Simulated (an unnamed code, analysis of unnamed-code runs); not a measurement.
# Charge state +2 of V_N in GaN (F-43m), part 2 of 2

One charge state (+2) of a vacancy in GaN (F-43m), run in a cell of 54 host atoms with 1 N taken out.

unnamed code; plane-wave PAW DFT, PBE; relaxation and single points of a defect supercell at fixed charge in a uniform background.

So far: Set-up; Relaxing the atoms, PBE.

### 2. Relaxing the atoms, PBE (continued)

Level of this step: plane-wave PAW DFT, PBE; relaxation of all atoms of a defect supercell at fixed charge in a uniform background; PAW set soft_1 (unnamed code).

Step by step:

| step | energy less that of the first step (eV) | largest force component (eV/Å) |
| --- | --- | --- |
| 1 | 0.0000 | 1.5973 |
| 2 | -0.8485 | 0.8253 |
| 3 | -1.1608 | 0.0674 |
| 4 | -1.1629 | 0.0192 |
| 5 | -1.1633 | 0.0100 |
| 6 | -1.1634 | 0.0050 |
| 7 | -1.1634 | 0.0037 |
| 8 | -1.1635 | 0.0026 |
| 9 | -1.1635 | 0.0020 |

The atoms that moved most (Å, from the sites as typed, ahead of the random displacement, the mean shift of all atoms taken out):

| atom | dx | dy | dz | length |
| --- | --- | --- | --- | --- |
| Ga27 | -0.024 | -0.024 | -0.024 | 0.041 |
| Ga28 | 0.022 | 0.022 | -0.019 | 0.036 |
| Ga44 | -0.019 | 0.021 | 0.021 | 0.036 |
| Ga32 | 0.021 | -0.019 | 0.021 | 0.036 |
| N12 | -0.006 | -0.002 | 0.009 | 0.011 |
| N39 | 0.009 | -0.006 | -0.002 | 0.011 |
| N43 | 0.009 | -0.002 | -0.006 | 0.011 |
| N16 | -0.006 | 0.009 | -0.002 | 0.011 |

The largest force component ends at 0.0020 eV/Å, within the tolerance of 0.01 eV/Å. The energy fell by 1.16 eV, counted from the randomly displaced start.

Neighbours of the ideal centre at the end:

| atom | distance (Å) |
| --- | --- |
| Ga32 | 2.001 |
| Ga28 | 2.001 |
| Ga44 | 2.010 |
| Ga27 | 2.015 |
| N16 | 3.200 |
| N12 | 3.200 |
| N33 | 3.203 |
| N29 | 3.203 |
| N31 | 3.206 |
| N24 | 3.206 |
| N10 | 3.207 |
| N45 | 3.209 |
| N43 | 3.211 |
| N39 | 3.212 |
| N26 | 3.213 |
| N22 | 3.213 |

### 3. Levels and charges at this geometry

Defect states can disperse in a cell of this size, so the energy is taken again at a 2×2×2 shifted mesh, on the relaxed structure. This run also reports how far each state near the gap is spread, and the spin density at the nuclei.

The sampling is now a 2×2×2 shifted mesh.

The input, qp2_M1.point/input.yaml:

```yaml
crystal:
  checkpoint: "../qp2_M1.relax_smeared.run"
  host: checkpoint
total_charge: 2
basis:
  ecutwfc: 420
  xc_grid: 2
hamiltonian:
  xc: pbe
  pseudopotentials: { kind: paw, paw: { folder: soft_1 } }
kpoints:
  mp_grid: { grid: [2, 2, 2], shift: [0.5, 0.5, 0.5] }
magnetization:
  spin_polarized: true
  initial_magnetization: 1
  spin_locking: { lock_magnetization: hard }
scf:
  occupations: { method: fermi_dirac, width: 0.01 }
  max_iter: 60
output:
  forces: true
  eigenvalues: true
  charged_corrections:
    epsilon: 6.0
    static_epsilon: 10.56
    defect_position: [0.416667, 0.416667, 0.416667]
  eigenstates: { localisation: true }
  populations: true
  efg: {}
  band_densities: [{ bands: [v1, v1] }, { bands: [c1, c1] }]
  write_density: true
  write_potential: true
  volumetric_format: npy
  elf: true
checkpoint:
  read: "../qp2_M1.relax_smeared.run"
  write: "../qp2_M1.point.run"
  compress: false
  write_wavefunctions: false
  write_every: 100000
```

Started as:

```sh
> dft run input.yaml --threads 4 --pin off --max-ram 11304MiB --backend cpu --events-out ev --progress --plain --runs-dir out
```

Numbers of over 12 decimals in the logs are rounded to 6 here.

What it wrote:

```text
[...]
Warning: at least one further symmetry operation maps every atom of the structure, as the run holds it, onto an atom to within 2.64e-5 (fractional), and is not used: no operation is sought that the atoms, as the run holds them, miss by more than 2.00e-5, [...]
crystal.checkpoint: the structure is that of <dir>, a `relax` run, at its step 9: its result, under pbe at a charge of 2 e; 53 atoms read, 0 with a starting moment; crystal.structure_sha256 for this input is
[...]
Crystal: 53 atoms, lattice volume = 635.339 Å³
Basis set: ecut = 420 eV, 12387 PW (Γ), exchange–correlation on 144×144×144 points (8 copies of the dense FFT grid, shifted against one another)
Bands: 293, of which v1, the nominal top of the filled ones, is band 240 counted from 1 (239 counted from 0)
Symmetry: 1 space group operations
[...]
k-points: 4 of 8 (time reversal used)
[...]
Stability of the state it starts from, as read at its close in the collinear treatment: not read negative (Ritz values of 1 − χ₀K, real part plus size of imaginary part, from 0.60 to 1.2, by its mixing steps under no symmetry); [...]
Starting moments: Σ|m| = 1 μB on 53 of 53 sites; this step starts from the density that it was given
[...]
iter 1 solved again at ethr=1.48e-4 eV; its pass at ethr=3.10e-3 eV (dr2=7.10e-1 eV) is discarded
SCF iter   1: F=—  HF=-112166.706113 eV  |F-HF|=—  |Δ(HF+E_count)|=         —  Δρ=5.06e-3 (↑4.47e-3 ↓5.06e-3)  dr2=7.08e-1  dr2_m=3.59e-2  M=1.000 μB ∫|m|=1.168 μB  β_m=0.30  ethr=1.48e-4  ⟨swp⟩=3.6  Hψ=11020  notcnv=0
[...]
spin=Collinear: Kerker preconditioning applied to the charge; magnetization (m = ρ↑ − ρ↓) channel mixes plain (no charge-response kernel on spin).
SCF iter   2: F=—  HF=-112166.638068 eV  |F-HF|=—  |Δ(HF+E_count)|=   6.80e-2  Δρ=3.53e-3 (↑2.72e-3 ↓3.53e-3)  dr2=4.07e-1  dr2_m=2.06e-2  M=1.000 μB ∫|m|=1.147 μB  β_m=0.54  ethr=1.48e-4  ⟨swp⟩=2.4  Hψ=2777  notcnv=0
[...]
SCF iter  13: F=-112166.566362 eV  HF=-112166.566362 eV  |F-HF|=8.52e-8  |Δ(HF+E_count)|=   3.30e-8  Δρ=1.48e-6 (↑1.36e-6 ↓1.48e-6)  dr2=8.72e-8  dr2_m=2.61e-10  M=1.000 μB ∫|m|=1.065 μB  ethr=2.09e-11  ⟨swp⟩=9.0  Hψ=14705  notcnv=0
SCF 1 converged in 13 iterations: F = -112166.566362 eV  dr2 = 8.72e-8
[...]
SCF converged after 13 iterations
[...]
Magnetization: 1.0000 μB (240.0000 up, 239.0000 down)
Absolute magnetization: 1.0670 μB (∫|ρ↑−ρ↓|, with the PAW one-centre terms)
[...]
Per-site moments (μB) at R_I (Å): [(0.000954379, 0.810989), (0.013417, 0.810569), (0.00200095, 0.810600), [... 50 left out ...]
Free energy (F): -112166.566362 eV
[...]
Internal energy: -112166.562800 eV  (E = F + TS)
E sigma→0 (E₀):  -112166.564581 eV
Entropy (-TS):   -0.003562 eV (-0.067 meV/atom)
Fermi energy:    8.978798 (↑ 10.046821, ↓ 8.978583) eV
[...]
--- Forces (eV/Å), atoms counted from 1 ---
  atom   1  Ga     0.00484784     0.00540070     0.00448189
  atom   2  N     -0.01757253    -0.01678961    -0.01832377
  [... 9 atoms left out ...]
  atom  12  N     -0.21402809    -0.14276983     0.13344612
  [... 3 atoms left out ...]
  atom  16  N     -0.21423518     0.13372194    -0.14194799
  [... 7 atoms left out ...]
  atom  24  N     -0.14416813    -0.21341890     0.13381926
  [... 2 atoms left out ...]
  atom  27  Ga    -0.50550437    -0.50625888    -0.50485979
  atom  28  Ga     0.51630338     0.51603539    -0.54354059
  atom  29  N     -0.17539912    -0.17423667     0.10161424
  [... 1 atom left out ...]
  atom  31  N     -0.14250259     0.13459458    -0.21375817
  atom  32  Ga     0.51659393    -0.54481937     0.51709261
  atom  33  N     -0.17532244     0.10065414    -0.17423989
  [... 10 atoms left out ...]
  atom  44  Ga    -0.54382669     0.51669126     0.51734543
  [... 9 atoms left out ...]
  max |Σ_I F_I| component: 6.23e-6 eV/Å
--- PAW observables at the nuclei: V_zz in 10²¹ V/m², potentials from the cell's mean, atoms counted from 1 ---
  [... 22 lines on atoms farther from the defect left out ...]
  atom  12  N  V_zz =    +1.994405   η = 0.1440   by run symmetry: allowed
            electrostatic potential = -517.088779 V   contact ρ = 1416.474512 e/Å³   contact ρ_s (e/Å³): all electrons +0.013437, valence +0.047129
  [... 6 lines on atoms farther from the defect left out ...]
  atom  16  N  V_zz =    +1.995028   η = 0.1438   by run symmetry: allowed
[...]
atom  24  N  V_zz =    +1.994091   η = 0.1444   by run symmetry: allowed
[...]
atom  27  Ga V_zz =   +15.806912   η = 0.0002   by run symmetry: allowed
[...]
atom  28  Ga V_zz =   +15.777547   η = 0.0082   by run symmetry: allowed
[...]
atom  29  N  V_zz =    +1.902152   η = 0.1372   by run symmetry: allowed
[...]
atom  31  N  V_zz =    +1.994766   η = 0.1441   by run symmetry: allowed
[...]
atom  32  Ga V_zz =   +15.767698   η = 0.0081   by run symmetry: allowed
[...]
atom  33  N  V_zz =    +1.902979   η = 0.1370   by run symmetry: allowed
[...]
atom  44  Ga V_zz =   +15.768681   η = 0.0083   by run symmetry: allowed
[...]
--- Charged-cell corrections in eV (Makov–Payne, q = +2.000 e, ε = 6.000 of the electrons, 10.560 with the ions) ---
[...]
E_corr1          = +1.612631  (monopole, q²α_M/2εL)
  F Makov-Payne    = n/a  (the rows are of the electrons' constant alone; dft place-levels tells what screens the charge)
[...]
--- Band table (eV; the first three rows and the last of 8) ---
[...]
[... further k-points left out ...]
--- Löwdin populations: 53 sites ---
  site symbol       q [e]    m [muB]
     0     Ga     12.1943    -0.0017
     1      N      5.7250     0.0178
  [... 9 atoms left out ...]
    11      N      5.7101     0.0382
  [... 3 atoms left out ...]
    15      N      5.7101     0.0382
  [... 7 atoms left out ...]
    23      N      5.7101     0.0382
  [... 2 atoms left out ...]
    26     Ga     12.3019     0.0783
    27     Ga     12.3044     0.0740
    28      N      5.7108     0.0332
  [... 1 atom left out ...]
    30      N      5.7101     0.0382
    31     Ga     12.3046     0.0741
    32      N      5.7108     0.0332
  [... 10 atoms left out ...]
    43     Ga     12.3045     0.0741
  [... 9 atoms left out ...]
  spilling = 0.001368 (of n_electrons = 479.000000)
--- Band densities, each state counted as filled ---
  window                                       electrons  max residual (eV)  cut levels
  bands: [v1, v1]                    1.000000 + 1.000000             3.3e-6           2
  bands: [c1, c1]                    1.000000 + 1.000000             2.4e-5           0
```

Wall time 2.8 min (4 threads of Arm Neoverse V1, shared host); peak memory 3.9 GiB; 10 min of CPU time.

Under PBE at a 2×2×2 shifted mesh the largest force component on this structure is 0.54 eV/Å, so it isn't at rest in these settings.

States next to the filling edge at the first k-point, on the run's own zero (eigenstates.tsv). The participation number counts the atoms that a state is spread over, of 53; bands count from 0.

| spin | band | energy (eV) | occupation | participation | largest share on | share |
| --- | --- | --- | --- | --- | --- | --- |
| down | 234 | 8.359 | 1.00 | 30.0 | N41 | 0.05 |
| down | 235 | 8.551 | 1.00 | 32.5 | N49 | 0.05 |
| down | 236 | 8.551 | 1.00 | 32.5 | N18 | 0.05 |
| down | 237 | 8.677 | 1.00 | 27.5 | Ga28 | 0.07 |
| down | 238 | 8.979 | 0.50 | 27.7 | N37 | 0.06 |
| down | 239 | 8.979 | 0.49 | 27.7 | N6 | 0.06 |
| down | 240 | 11.382 | 0.00 | 26.9 | Ga27 | 0.14 |
| down | 241 | 11.966 | 0.00 | 22.7 | Ga27 | 0.16 |
| down | 242 | 12.114 | 0.00 | 9.4 | Ga44 | 0.20 |
| down | 243 | 12.114 | 0.00 | 9.4 | Ga28 | 0.25 |
| down | 244 | 13.261 | 0.00 | 50.5 | Ga52 | 0.03 |
| up | 234 | 8.327 | 1.00 | 29.6 | N41 | 0.05 |
| up | 235 | 8.520 | 1.00 | 32.3 | N49 | 0.05 |
| up | 236 | 8.520 | 1.00 | 32.3 | N18 | 0.05 |
| up | 237 | 8.531 | 1.00 | 37.1 | Ga28 | 0.05 |
| up | 238 | 8.947 | 1.00 | 27.7 | N37 | 0.06 |
| up | 239 | 8.947 | 1.00 | 27.7 | N6 | 0.06 |
| up | 240 | 11.288 | 0.00 | 21.4 | Ga27 | 0.16 |
| up | 241 | 11.881 | 0.00 | 26.9 | Ga27 | 0.14 |
| up | 242 | 11.965 | 0.00 | 9.1 | Ga44 | 0.21 |
| up | 243 | 11.966 | 0.00 | 9.1 | Ga28 | 0.26 |
| up | 244 | 13.235 | 0.00 | 50.7 | Ga52 | 0.03 |

Löwdin populations of the atoms near the centre, and their excess over far atoms of the same element, which can also hold differences between inequivalent host sites (the log counts sites from 0):

| atom | distance from the centre (Å) | electrons | excess |
| --- | --- | --- | --- |
| Ga32 | 2.00 | 12.305 | 0.112 |
| Ga28 | 2.00 | 12.304 | 0.112 |
| Ga44 | 2.01 | 12.305 | 0.112 |
| Ga27 | 2.01 | 12.302 | 0.109 |
| N16 | 3.20 | 5.710 | -0.015 |
| N12 | 3.20 | 5.710 | -0.015 |
| N33 | 3.20 | 5.711 | -0.014 |
| N29 | 3.20 | 5.711 | -0.014 |

The atoms' spheres hold 0.60 of the 1 μB, none over 0.03 μB.

Isotropic hyperfine couplings from the contact spin densities (Fermi contact term with core polarisation, no dipolar part), the largest:

| atom | isotope | distance from the centre (Å) | contact spin density (e/Å³) | A (MHz) |
| --- | --- | --- | --- | --- |
| Ga19 | 69Ga | 4.96 | -0.125 | -19.9 |
| Ga7 | 69Ga | 4.95 | -0.125 | -19.9 |
| Ga3 | 69Ga | 4.95 | -0.125 | -19.9 |
| Ga52 | 69Ga | 5.90 | -0.0979 | -15.6 |
| Ga1 | 69Ga | 5.91 | -0.0978 | -15.6 |
| Ga13 | 69Ga | 5.90 | -0.0856 | -13.6 |
| Ga36 | 69Ga | 5.91 | -0.0856 | -13.6 |
| Ga5 | 69Ga | 5.90 | -0.0856 | -13.6 |
| Ga30 | 69Ga | 3.78 | -0.0807 | -12.9 |
| Ga23 | 69Ga | 3.78 | -0.0807 | -12.9 |

Spin density in the ac plane at fractional y = 0.417, through the centre, with atoms of N within 0.45 Å of it.

Ten even steps from '_' (0.000 e/Å³) to '@' (0.051 e/Å³), each cell a mean:
```
________________________..__________________..________
______________________________________________________
______________________________________________________
::::________________....____________________________..
==##--____________..==++::____________....__________..
::**==::____________::++--____________..::..__________
____--##--__________::**--..____________..::__________
____..--::____________::::..______________..__________
______________________________________________________
______________........________________________________
______________..------::..____________________________
______________::--==++==::..__________________________
::::::..______::--++****==--..______..::....__________
--**==++..____..--++******++--..____::++==**::________
..==--==--____..--++******++==::..____----==--..______
____......______..--++++++++==--..______......________
__________________..::--------::..____________________
______________________..........______________________
______________________________________________________
____________________..______________....______________
......____________..--++..__________--**--____________
__::::..____________::++--..________..++==::__________
__..::::..__________--##--..____________==@@--..______
______..____________..----..____________..==--..______
```
Columns run along a (9.6 Å), rows up along c (9.6 Å). Atoms in or near the plane, at fractional coordinates: N at (0.08, 0.08), N at (0.08, 0.42), N at (0.08, 0.75), N at (0.42, 0.08), N at (0.42, 0.75), N at (0.75, 0.08), N at (0.75, 0.42), N at (0.75, 0.75).

Valence density in the ac plane at fractional y = 0.417, through the centre, with atoms of N within 0.45 Å of it. It is the smooth field of the valence electrons, not physical close to the nuclei.

Ten even steps from '0' (0.1 e/Å³) to '9' (3.4 e/Å³), each cell a mean:
```
210110123210110023210100023
110000001110000001110000001
110000000110000000110000000
221000000221000001221000000
366200001366200001366200001
389720001389720001389720000
258841111258841001258841001
123431122123431122113431122
211110123211110023210110123
110000001100000001110000001
110000000000000000110000000
221000000000000001221000000
376300000000000001376200001
389720000000000001389720000
158841000000000001258841001
113431122100000012123431122
210110123200000013211110023
210000001110000001210000001
110000000110000000110000000
221000001221000001221000000
376200001376200001366200001
389720001389720001389720001
259841001158841001259841001
113431122113431122113421122
```
Columns run along a (9.6 Å), rows up along c (9.6 Å). Atoms in or near the plane, at fractional coordinates: N at (0.08, 0.08), N at (0.08, 0.42), N at (0.08, 0.75), N at (0.42, 0.08), N at (0.42, 0.75), N at (0.75, 0.08), N at (0.75, 0.42), N at (0.75, 0.75).

Electrostatic potential energy in the ac plane at fractional y = 0.417, through the centre, with atoms of N within 0.45 Å of it. With pseudopotentials it is smooth inside the atoms' cores, unlike the true potential.

Values in eV, 13 rows by 16 columns, each cell a mean:
```
  2   7  12   8   3   4   4  11  10   3   5   2  10  11   5   4
  3   8  12  13   9   4   6  11  13  11   6   4  10  13  12   8
-11 -20   5  11  11  -1 -23  -3  12  12   7 -21 -12  10  12  11
 -3 -31 -17   5   3   2 -24 -27   4   3   4 -13 -32  -3   4   4
  3   6   7   6   2   4   4   6   8   2   6   3   6   9   3   5
  2   8  12  12   6   1   4  11  12   9   3   3  10  13  11   4
 -4  -6  10  12  11  10  10  11  12  12   8  -9   1  12  12  11
-10 -37 -13   8   6   9  12  12   9   6   5 -24 -34   1   7   7
  3  -2  -2   4   2   2   8  11   8   0   4   2  -5   4   2   4
  2   7  12  10   3   2   4  11  11   5   2   1   9  12   8   3
  2   5  12  13  11   5   1  10  13  12   8   0   8  13  13  10
-14 -33  -3  10  10  -1 -33 -16  10  10   6 -28 -26   6  10  10
  1 -17 -11   4   2   3 -10 -18   4   2   3  -3 -20  -1   2   3
```
Columns run along a (9.6 Å; values clipped at the 3rd and 97th percentile), rows up along c (9.6 Å). Atoms in or near the plane, at fractional coordinates: N at (0.08, 0.08), N at (0.08, 0.42), N at (0.08, 0.75), N at (0.42, 0.08), N at (0.42, 0.75), N at (0.75, 0.08), N at (0.75, 0.42), N at (0.75, 0.75).

From the caveats of place-levels on the PBE run of this state at a 2×2×2 shifted mesh, each cut to its opening words:

- charge +2 (1 μB): how wide its charge is, is not read beside other atoms or cores, and a band state would take no correction
- charge +2 (1 μB): a band-filling correction moves a carrier to the host's band edge, which changes its energy by -0.608 eV
- charge +2 (1 μB): its alignment with the host at atomic sites is doubtful: the mean over the far sites moves by -0.2305 eV from their farther parts to their nearer, more than [...]
- charge +2 (1 μB): the host's ions (past the first shell or, of a walk that freed a part, those that it held) aren't shown at rest: they stand up to 0.011 Å off their sites, 0.25 [...]

### 4. Summary of results

```yaml
charge: +2
total_moment: 1.00 μB, locked in the input
energy_gained_in_the_first_finished_relaxation_of_this_state_as_set_up: 1.16 eV, from the randomly displaced start
largest_displacement_from_the_ideal_sites: 0.04 Å
atoms_nearest_to_the_centre: Ga 2.00, Ga 2.00, Ga 2.01, Ga 2.01, N 3.20, N 3.20, N 3.20, N 3.20, N 3.21, N 3.21, N 3.21, N 3.21, N 3.21, N 3.21 Å
states_at_the_filling_edge: filled in part
```

At charge +2 the cell relaxes by 1.16 eV from its start (a figure that depends in part on that start) in its first finished relaxation; after the last one (PBE) atoms stand up to 0.04 Å from the ideal sites. place-levels (PBE) holds charge +2 at 1 μB, and puts (+2/+1) at 0.00 eV (with band filling) above the valence top, with a gap of 1.54 eV. The energy fell by 1.163 eV from the randomly displaced start; against the sites as typed, Ga27 ends farthest off, by 0.04 Å, once the mean shift is taken out. Against a neutral run at the same places, place-levels reads the difference in charge as wide (1.73 Å where it is widest against the cell, wide from 1.36 Å); the carrier so read can be that of either run. Under PBE at a 2×2×2 shifted mesh, some levels at the filling edge are filled in part, under a smearing of 0.01 eV. Under PBE at a 2×2×2 shifted mesh, the place-levels run that reads this state adds a band-filling term of -0.61 eV, which it does where it finds carriers beyond a band edge of the host. Under PBE the spin or a carrier reads as spread out; as far as it is, those hyperfine couplings shrink as the cell grows and aren't those of a centre alone. Keep in mind: PBE makes the gap too small and tends to spread out bound carriers; force components of up to 0.54 eV/Å remain in a run at the final settings.

[Logs are printed without paths, hosts, clocks, repeated set-up lines and the standing remarks that a program may print on its own settings, such as how far it seeks lower states.]

[Hosts, paths, dates, database ids (printed as entryN), source tags and the programs' standing remarks are cut or masked in the printed files.]

[A defect's name tells the site on which it was built; relaxed atoms can leave that site.]

[For some hosts the program warned that the k-mesh of the response run may be too coarse for force constants and the static dielectric constant; such warnings are not shown here.]
